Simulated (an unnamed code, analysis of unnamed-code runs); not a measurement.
## V_S (site 2) in Li9S3N (Pm-3m): configuration coordinates and capture (+1/0)

How strongly does a change of charge at V_S (site 2) couple to the lattice of Li9S3N (Pm-3m)? We take a cell of 208 host atoms with 1 S taken out, with the states relaxed beforehand.

Main program and level: unnamed code; plane-wave PAW DFT, PBEsol; two charge states of a defect supercell on the line between their minima, with what follows for optical transitions and capture.

## Step 1: The starting structure

The cell holds 207 atoms: 144 Li, 47 S and 16 N. Cell: a = 15.428 Å, b = 15.428 Å, c = 15.428 Å, α = 60.0°, β = 60.0°, γ = 60.0°. It derives from Li9S3N (space group Pm-3m). Nearest the centre at fractional (0.250, 0.750, 0.500): Li83 at 2.47 Å, Li61 at 2.47 Å, Li94 at 2.47 Å, Li56 at 2.47 Å, Li79 at 2.47 Å, Li60 at 2.47 Å, Li69 at 2.48 Å, Li90 at 2.48 Å.

The host's dielectric constants go in as inputs: 4.54 for the electrons alone, 11.18 with the ions, from a response run on this crystal (DFPT, PBEsol) at that run's own cell.

The cell's shortest repeat is 15.4 Å.

Found beforehand by place-levels on the two relaxed states: the level (+1/0) lies 1.20 eV above the valence top of a gap of 2.37 eV (PBEsol).

## Step 2: Charge 0 at its own minimum

This point is the zero of the line: the relaxed structure of the state that holds the electron.

Contents of cc1.q0.l0/input.yaml:

```yaml
crystal:
  lattice:
    - [0.0, 10.90945604, 10.90945604]
    - [10.90945604, 0.0, 10.90945604]
    - [10.90945604, 10.90945604, 0.0]
  atoms:
    - { symbol: Li, position: [0.05444847212, 0.33713902214, 0.05427363946] }
    - { symbol: Li, position: [0.30399713413, 0.08858008637, 0.30365274065] }
    - { symbol: Li, position: [0.05459240484, 0.05396221035, 0.05424441814] }
    - { symbol: Li, position: [0.3044988295, 0.30419339598, 0.30398071007] }
    - { symbol: Li, position: [0.19577280483, 0.19596195934, 0.19546721059] }
    - { symbol: Li, position: [0.44464496983, 0.44705253417, 0.4457561628] }
    - { symbol: Li, position: [0.19586811241, 0.41305309037, 0.19554183804] }
    - { symbol: Li, position: [0.44586642567, 0.16278626365, 0.44579838329] }
    - { symbol: Li, position: [0.1628953795, 0.44588311722, 0.44520830494] }
    - { symbol: Li, position: [0.41300366553, 0.1962169344, 0.19505153364] }
    - { symbol: Li, position: [0.05564337651, 0.05299956114, 0.33741640012] }
    - { symbol: Li, position: [0.30423716001, 0.30455160572, 0.08691304818] }
    - { symbol: Li, position: [0.12478986605, 0.12496422561, 0.12504275503] }
    - { symbol: Li, position: [0.37508085479, 0.37493626571, 0.37463526885] }
    - { symbol: Li, position: [0.08728671013, 0.30440451492, 0.30395205997] }
    - { symbol: Li, position: [0.33738894355, 0.05416415551, 0.0538543451] }
    - { symbol: Li, position: [0.19561572464, 0.19599773254, 0.41261082359] }
    - { symbol: Li, position: [0.44584363084, 0.44583363389, 0.16257834519] }
    - { symbol: S, position: [0.0004568948, -4.561556e-05, 0.24978856979] }
    - { symbol: S, position: [0.25014260496, 0.24992809991, -0.00018192867] }
    - { symbol: S, position: [0.00033735522, 0.24957032783, 0.24995477916] }
    - { symbol: S, position: [0.25019118374, -0.00028828089, 0.000121918] }
    - { symbol: S, position: [0.00014724778, 0.24989811951, -0.00013550491] }
    - { symbol: S, position: [0.25117179358, -0.00029700709, 0.25007052582] }
    - { symbol: "N", position: [0.00027100544, -0.00011023865, -0.0001683307] }
    - { symbol: "N", position: [0.25010365077, 0.25045093443, 0.24958755715] }
    - { symbol: Li, position: [0.05453927056, 0.33717575539, 0.5538738247] }
    - { symbol: Li, position: [0.304365931, 0.08691583476, 0.80424451541] }
    - { symbol: Li, position: [0.05529729527, 0.05329272124, 0.55381025365] }
    - { symbol: Li, position: [0.30470181241, 0.30394233174, 0.80404457306] }
    - { symbol: Li, position: [0.19613919808, 0.1955534003, 0.69545813486] }
    - { symbol: Li, position: [0.44566080617, 0.44606847457, 0.94544960228] }
    - { symbol: Li, position: [0.1962929534, 0.41148045867, 0.69604440672] }
    - { symbol: Li, position: [0.44583065364, 0.16283864101, 0.94542554628] }
    - { symbol: Li, position: [0.16297823741, 0.44564071628, 0.94584500297] }
    - { symbol: Li, position: [0.41299322949, 0.19542238869, 0.69559950762] }
    - { symbol: Li, position: [0.05455473288, 0.05402092033, 0.83701582403] }
    - { symbol: Li, position: [0.3046835659, 0.30406076326, 0.58702342553] }
    - { symbol: Li, position: [0.12477466859, 0.12521513318, 0.62502387501] }
    - { symbol: Li, position: [0.37551239627, 0.37502976542, 0.87454685137] }
    - { symbol: Li, position: [0.08743813054, 0.30361824632, 0.80432736299] }
    - { symbol: Li, position: [0.33730755574, 0.05420785593, 0.55430582499] }
    - { symbol: Li, position: [0.19601036524, 0.1955394463, 0.91268200697] }
    - { symbol: Li, position: [0.44483438611, 0.44677108835, 0.66222885869] }
    - { symbol: S, position: [0.00030809278, -0.00012376331, 0.74967507855] }
    - { symbol: S, position: [0.25017697161, 0.25000827534, 0.49978099284] }
    - { symbol: S, position: [0.00025452032, 0.24978182466, 0.7497725241] }
    - { symbol: S, position: [0.25106644591, -8.694598e-05, 0.49892661129] }
    - { symbol: S, position: [0.00035087481, 0.24953699915, 0.49990744787] }
    - { symbol: S, position: [0.25008911906, -0.00019428707, 0.74972223209] }
    - { symbol: "N", position: [0.00157907655, -0.00144094066, 0.49982005416] }
    - { symbol: "N", position: [0.25028221085, 0.24949397878, 0.74997994091] }
    - { symbol: Li, position: [0.05438822293, 0.83722739251, 0.05408878293] }
    - { symbol: Li, position: [0.30428160718, 0.5875027992, 0.3050051075] }
    - { symbol: Li, position: [0.05441791528, 0.55408176767, 0.05432249137] }
    - { symbol: Li, position: [0.30516913723, 0.80489716214, 0.3049863982] }
    - { symbol: Li, position: [0.19560146868, 0.69566191134, 0.19664328441] }
    - { symbol: Li, position: [0.44653764476, 0.94633326413, 0.44580874184] }
    - { symbol: Li, position: [0.19644294938, 0.91238596937, 0.19652395205] }
    - { symbol: Li, position: [0.44531817424, 0.66511239991, 0.44460601263] }
    - { symbol: Li, position: [0.1651469603, 0.94493902915, 0.44506136107] }
    - { symbol: Li, position: [0.41250352116, 0.6961970764, 0.19665157711] }
    - { symbol: Li, position: [0.05426084583, 0.55420730224, 0.33689326153] }
    - { symbol: Li, position: [0.30443655078, 0.80414575032, 0.08772997797] }
    - { symbol: Li, position: [0.12549575121, 0.62562881037, 0.12417412745] }
    - { symbol: Li, position: [0.38085486998, 0.88089848251, 0.36916080825] }
    - { symbol: Li, position: [0.08756839511, 0.80426955089, 0.30507381624] }
    - { symbol: Li, position: [0.33735705902, 0.55437229342, 0.05414580539] }
    - { symbol: Li, position: [0.19498249706, 0.69483581643, 0.41477827834] }
    - { symbol: Li, position: [0.44640503609, 0.9462274536, 0.16128140695] }
    - { symbol: S, position: [0.0002100778, 0.49995949254, 0.24980535314] }
    - { symbol: S, position: [0.25009328079, 0.74994716225, -0.00013609323] }
    - { symbol: S, position: [0.0003219488, 0.74999054774, 0.24995670724] }
    - { symbol: S, position: [0.25013095059, 0.50025320853, -0.00045423248] }
    - { symbol: S, position: [0.00039370185, 0.7499692308, -0.00049535756] }
    - { symbol: S, position: [0.25022440266, 0.50012567968, 0.25000889557] }
    - { symbol: "N", position: [-6.43965e-06, 0.49974435132, 0.00032214486] }
    - { symbol: "N", position: [0.25008215923, 0.75000377894, 0.25127582012] }
    - { symbol: Li, position: [0.05477434314, 0.83503556552, 0.55482021132] }
    - { symbol: Li, position: [0.30407899655, 0.58754735457, 0.80295209391] }
    - { symbol: Li, position: [0.05385172922, 0.55366896454, 0.55380906764] }
    - { symbol: Li, position: [0.30445129547, 0.80441629203, 0.80310032623] }
    - { symbol: Li, position: [0.19513485035, 0.6949751216, 0.6948468851] }
    - { symbol: Li, position: [0.44603265463, 0.94586532228, 0.94523378635] }
    - { symbol: Li, position: [0.19594160047, 0.91257053636, 0.6945089969] }
    - { symbol: Li, position: [0.44584144079, 0.66273303842, 0.94548990388] }
    - { symbol: Li, position: [0.16292072981, 0.94559122877, 0.94567440171] }
    - { symbol: Li, position: [0.41274917789, 0.69578604699, 0.69472296913] }
    - { symbol: Li, position: [0.05401270182, 0.55377842368, 0.8383815018] }
    - { symbol: Li, position: [0.3054950093, 0.80504860586, 0.5849502398] }
    - { symbol: Li, position: [0.11946889807, 0.61935334664, 0.63039461187] }
    - { symbol: Li, position: [0.37473367276, 0.87462547751, 0.87516226629] }
    - { symbol: Li, position: [0.08771343276, 0.80390416589, 0.80306952061] }
    - { symbol: Li, position: [0.33509260709, 0.55508717422, 0.55482618043] }
    - { symbol: Li, position: [0.19589070405, 0.69566221948, 0.91188379699] }
    - { symbol: Li, position: [0.44591382085, 0.9460363535, 0.66259982198] }
    - { symbol: S, position: [-9.979187e-05, 0.49971599979, 0.75009550505] }
    - { symbol: S, position: [0.0002214629, 0.74904725255, 0.74980654667] }
    - { symbol: S, position: [0.24918434232, 0.50002368058, 0.50072221194] }
    - { symbol: S, position: [0.00010663413, 0.7490805335, 0.50070056335] }
    - { symbol: S, position: [0.24932009533, 0.49990399406, 0.74984164226] }
    - { symbol: "N", position: [-2.429985e-05, 0.4997505358, 0.49974169459] }
    - { symbol: "N", position: [0.25017558507, 0.75001686173, 0.74845529334] }
    - { symbol: Li, position: [0.55434846659, 0.3373715652, 0.05387428214] }
    - { symbol: Li, position: [0.80468006697, 0.08710466919, 0.30409658265] }
    - { symbol: Li, position: [0.55483231637, 0.05451538325, 0.05334691253] }
    - { symbol: Li, position: [0.80427706678, 0.30420788573, 0.30412271202] }
    - { symbol: Li, position: [0.69597798933, 0.19564895308, 0.19569581399] }
    - { symbol: Li, position: [0.9457897149, 0.44548597979, 0.44556800861] }
    - { symbol: Li, position: [0.69578581126, 0.41276814278, 0.1956588269] }
    - { symbol: Li, position: [0.94670091044, 0.16209656765, 0.44538305052] }
    - { symbol: Li, position: [0.66209291234, 0.44671943098, 0.44555904363] }
    - { symbol: Li, position: [0.91293429512, 0.19560462729, 0.195715539] }
    - { symbol: Li, position: [0.55472586782, 0.05476477278, 0.33689171028] }
    - { symbol: Li, position: [0.80434669198, 0.30409233362, 0.08725047699] }
    - { symbol: Li, position: [0.62531801785, 0.12537934858, 0.124304953] }
    - { symbol: Li, position: [0.87439978643, 0.37473480363, 0.375222352] }
    - { symbol: Li, position: [0.58732064976, 0.30437407031, 0.30414324522] }
    - { symbol: Li, position: [0.83756621605, 0.05411217163, 0.05400760093] }
    - { symbol: Li, position: [0.69596477405, 0.1956197626, 0.4124720169] }
    - { symbol: Li, position: [0.94581638743, 0.44554351557, 0.16287471086] }
    - { symbol: S, position: [0.50049157794, 0.00023986839, 0.24947372183] }
    - { symbol: S, position: [0.75018726286, 0.249899697, -0.00021178478] }
    - { symbol: S, position: [0.50019447749, 0.25009179092, 0.24973224867] }
    - { symbol: S, position: [0.75033837822, -4.674447e-05, -0.00037979431] }
    - { symbol: S, position: [0.50018795873, 0.25012621741, -0.00038468647] }
    - { symbol: S, position: [0.75036033376, -0.00012517008, 0.24984734701] }
    - { symbol: "N", position: [0.50030835268, 0.00020320981, -0.00066813187] }
    - { symbol: "N", position: [0.75015764493, 0.24993788125, 0.24985250204] }
    - { symbol: Li, position: [0.55350656145, 0.33802862893, 0.55393658857] }
    - { symbol: Li, position: [0.80463816026, 0.08712519141, 0.80364437297] }
    - { symbol: Li, position: [0.55476964278, 0.05435030727, 0.55392544175] }
    - { symbol: Li, position: [0.80416679142, 0.30428421594, 0.804072758] }
    - { symbol: Li, position: [0.69584674526, 0.19580763575, 0.69546958203] }
    - { symbol: Li, position: [0.94558054555, 0.44543493667, 0.94619582176] }
    - { symbol: Li, position: [0.69586829522, 0.41277061321, 0.69529341591] }
    - { symbol: Li, position: [0.94607128393, 0.16242968251, 0.94566049218] }
    - { symbol: Li, position: [0.66270446133, 0.44592949082, 0.94563109996] }
    - { symbol: Li, position: [0.91285289012, 0.19567907253, 0.69553716727] }
    - { symbol: Li, position: [0.55458827228, 0.05450540812, 0.83668750563] }
    - { symbol: Li, position: [0.80442109201, 0.30406345959, 0.58698951019] }
    - { symbol: Li, position: [0.62557498858, 0.12554125518, 0.62430036661] }
    - { symbol: Li, position: [0.87507580469, 0.37451470094, 0.87530091965] }
    - { symbol: Li, position: [0.58741739529, 0.30438652818, 0.80378021513] }
    - { symbol: Li, position: [0.8381590592, 0.05326978399, 0.55415043717] }
    - { symbol: Li, position: [0.6960380551, 0.19557005097, 0.91225955505] }
    - { symbol: Li, position: [0.94544567131, 0.44533848314, 0.66269757507] }
    - { symbol: S, position: [0.50017809844, -2.883013e-05, 0.74978579914] }
    - { symbol: S, position: [0.75010735546, 0.25001457748, 0.49974661721] }
    - { symbol: S, position: [0.50002320049, 0.25035573761, 0.74952110798] }
    - { symbol: S, position: [0.75054245609, -0.00014819229, 0.49968542584] }
    - { symbol: S, position: [0.50005832974, 0.2503430358, 0.49975166637] }
    - { symbol: S, position: [0.75047666814, -9.371491e-05, 0.74953417722] }
    - { symbol: "N", position: [0.5003116374, 0.0002297615, 0.49987134951] }
    - { symbol: "N", position: [0.75016861578, 0.249959446, 0.74967705888] }
    - { symbol: Li, position: [0.55430854385, 0.83723535694, 0.05390959535] }
    - { symbol: Li, position: [0.80467856448, 0.58708131403, 0.30394510577] }
    - { symbol: Li, position: [0.55405095956, 0.55441534723, 0.05423896992] }
    - { symbol: Li, position: [0.80451813319, 0.80399250672, 0.30418048484] }
    - { symbol: Li, position: [0.69610183187, 0.69536404556, 0.19560942567] }
    - { symbol: Li, position: [0.94694744683, 0.94480630898, 0.44557498984] }
    - { symbol: Li, position: [0.69659862678, 0.91284523645, 0.19520586977] }
    - { symbol: Li, position: [0.94590556035, 0.66270032179, 0.44535724501] }
    - { symbol: Li, position: [0.66288564265, 0.94566214195, 0.44559568768] }
    - { symbol: Li, position: [0.91317218209, 0.6957782626, 0.19538045945] }
    - { symbol: Li, position: [0.55335082587, 0.55525378994, 0.3373242579] }
    - { symbol: Li, position: [0.80443154475, 0.8040917932, 0.08707088999] }
    - { symbol: Li, position: [0.62491556553, 0.62482093569, 0.12481722619] }
    - { symbol: Li, position: [0.87481031846, 0.87499979444, 0.37482772571] }
    - { symbol: Li, position: [0.58878495548, 0.80396746198, 0.30340935513] }
    - { symbol: Li, position: [0.83722906619, 0.55418494714, 0.05432946351] }
    - { symbol: Li, position: [0.69610156198, 0.69542985485, 0.41250987447] }
    - { symbol: Li, position: [0.94609657947, 0.94562879227, 0.16261638463] }
    - { symbol: S, position: [0.50004009694, 0.50017630898, 0.24987257601] }
    - { symbol: S, position: [0.75008944375, 0.74996257721, -0.00012914084] }
    - { symbol: S, position: [0.5000512736, 0.7508755561, 0.24987749691] }
    - { symbol: S, position: [0.75001788021, 0.49993592253, -5.579649e-05] }
    - { symbol: S, position: [0.49989279777, 0.74994282575, 0.00016949371] }
    - { symbol: S, position: [0.74983268782, 0.49997345281, 0.25013890865] }
    - { symbol: "N", position: [0.50008286066, 0.50003808702, -0.00021803832] }
    - { symbol: "N", position: [0.75062808956, 0.74984100295, 0.24959879992] }
    - { symbol: Li, position: [0.55422757553, 0.83724243762, 0.55447980582] }
    - { symbol: Li, position: [0.80380025005, 0.58711480285, 0.80440982536] }
    - { symbol: Li, position: [0.55310545414, 0.55538397331, 0.5539121942] }
    - { symbol: Li, position: [0.80414949492, 0.80444410046, 0.80412350651] }
    - { symbol: Li, position: [0.69571187715, 0.6958759062, 0.69555051768] }
    - { symbol: Li, position: [0.94614665418, 0.94560616444, 0.94544407103] }
    - { symbol: Li, position: [0.69565492391, 0.91285594882, 0.69564867466] }
    - { symbol: Li, position: [0.94580967921, 0.66258870211, 0.94600573035] }
    - { symbol: Li, position: [0.6630144221, 0.94561605613, 0.94529595403] }
    - { symbol: Li, position: [0.91161289129, 0.69606278884, 0.69604786365] }
    - { symbol: Li, position: [0.55426242451, 0.55429406205, 0.83693309854] }
    - { symbol: Li, position: [0.8041846237, 0.80449702269, 0.58708322897] }
    - { symbol: Li, position: [0.62536927855, 0.62489718502, 0.62479825867] }
    - { symbol: Li, position: [0.87523398235, 0.87492227538, 0.87511941519] }
    - { symbol: Li, position: [0.58705542088, 0.80424945051, 0.80421722814] }
    - { symbol: Li, position: [0.83732047719, 0.55425937763, 0.55386525357] }
    - { symbol: Li, position: [0.6956520778, 0.69586939419, 0.91267620745] }
    - { symbol: Li, position: [0.94705059919, 0.9445633419, 0.66236612711] }
    - { symbol: S, position: [0.49996353353, 0.50008392776, 0.74970718495] }
    - { symbol: S, position: [0.75006670843, 0.74994151901, 0.4998458521] }
    - { symbol: S, position: [0.49988041701, 0.75002084267, 0.74974234455] }
    - { symbol: S, position: [0.74979403917, 0.50006553305, 0.49979172845] }
    - { symbol: S, position: [0.50014050846, 0.75093411778, 0.49893139578] }
    - { symbol: S, position: [0.74996686628, 0.50001600158, 0.74971724185] }
    - { symbol: "N", position: [0.49867153176, 0.50148447408, 0.49976952363] }
    - { symbol: "N", position: [0.74967424094, 0.75005824924, 0.75003086722] }
  host:
    repeats: [2, 2, 2]
    atoms:
      - { symbol: Li, position: [0.10848137, 0.6745559, 0.10848137] }
      - { symbol: Li, position: [0.60848137, 0.1745559, 0.60848137] }
      # ... 24 more atoms of the perfect host
basis:
  ecutwfc: 420
  xc_grid: 2
hamiltonian:
  xc: pbesol
kpoints:
  mp_grid: { grid: [1, 1, 1] }
scf:
  occupations: { method: fermi_dirac, width: 0.01 }
  max_iter: 60
output:
  forces: true
  charged_corrections:
    epsilon: 4.54
    static_epsilon: 11.18
    defect_position: [0.25, 0.75, 0.5]
  eigenvalues: true
checkpoint:
  read: "../q0.relax_smeared.run"
  write: "../cc1.q0.l0.run"
  compress: false
  write_wavefunctions: false
  write_every: 100000
```

The run is started by

```bash
> dft run input.yaml --threads 4 --pin off --max-ram 15073MiB --backend cpu --events-out ev --progress --plain --runs-dir out
```

Numbers of over 12 decimals in the logs are rounded to 6 here.

Output:

```text
[... repeated set-up lines and file paths are left out, and long positions are rounded to six places ...]
Engine: dft, aarch64-unknown-linux-gnu
Pseudopotentials: kind: paw
Pseudopotential: Li, paw, valence charge 3, recommended cutoff 420 eV (normal), Li.paw
Pseudopotential: S, paw, valence charge 6, recommended cutoff 420 eV (normal), S.paw
Pseudopotential: N, paw, valence charge 5, recommended cutoff 420 eV (normal), N.paw
Functional definition: PBEsol
  exchange = pbesol_x
  correlation = pbesol_c
Crystal: 207 atoms, lattice volume = 2596.805 Å³
Basis set: ecut = 420 eV, 50701 PW (Γ), exchange–correlation on 216×216×216 points (8 copies of the dense FFT grid, shifted against one another)
Bands: 604, of which v1, the nominal top of the filled ones, is band 397 counted from 1 (396 counted from 0)
Symmetry: 1 space group operations
Space group: P1 (ITA 1), of the structure as read, at distance tolerance 1.4e-4 Å
k-points: 1
[...]
atom   1  Li    -0.00304898    -0.00016008    -0.00121740
  atom   2  Li     0.00035871    -0.00113541     0.00117574
  [... 53 atoms left out ...]
  atom  56  Li    -0.00168511    -0.00651412    -0.00044952
  [... 3 atoms left out ...]
  atom  60  Li    -0.00309612     0.00644076    -0.00063607
  atom  61  Li     0.00080229    -0.00462749     0.00123611
  [... 4 atoms left out ...]
  atom  66  Li    -0.00138866    -0.00098804    -0.00015587
  [... 2 atoms left out ...]
  atom  69  Li    -0.00394641    -0.00504581    -0.00118818
  [... 9 atoms left out ...]
  atom  79  Li     0.00442810    -0.00000685     0.00036466
  [... 3 atoms left out ...]
  atom  83  Li     0.00467027     0.00184917     0.00233795
  [... 6 atoms left out ...]
  atom  90  Li     0.00364561    -0.00046042    -0.00253127
  atom  91  Li     0.00090237     0.00078756    -0.00598550
  [... 2 atoms left out ...]
  atom  94  Li    -0.00511461     0.00436883    -0.00272151
  [... 113 atoms left out ...]
  max |Σ_I F_I| component: 4.21e-8 eV/Å
--- Band table (eV) ---
  k-point 0: bands = ["-41.6503", "-41.6493", "-41.6393", "-41.6377", [... 596 left out ...] "11.3073", "11.5292", "11.5513", "11.5522"]
[key lines of the parts left out:]
SCF converged after 6 iterations
Free energy (F): -77093.809089 eV
Fermi energy:    5.390471 eV
```

Run time: 68 s. Hardware: 4 threads of Arm Neoverse V1, shared host; peak memory 4.1 GiB.

The column dr2 measures how far the density is from self-consistency, as an energy; F and HF (Harris–Foulkes) agree once it is small.

[end of part 1 of 3]

[Logs are printed without paths, hosts, clocks, repeated set-up lines and the standing remarks that a program may print on its own settings, such as how far it seeks lower states.]

[Hosts, paths, dates, database ids (printed as entryN), source tags and the programs' standing remarks are cut or masked in the printed files.]

[For some hosts the program warned that the k-mesh of the response run may be too coarse for force constants and the static dielectric constant; such warnings are not shown here.]
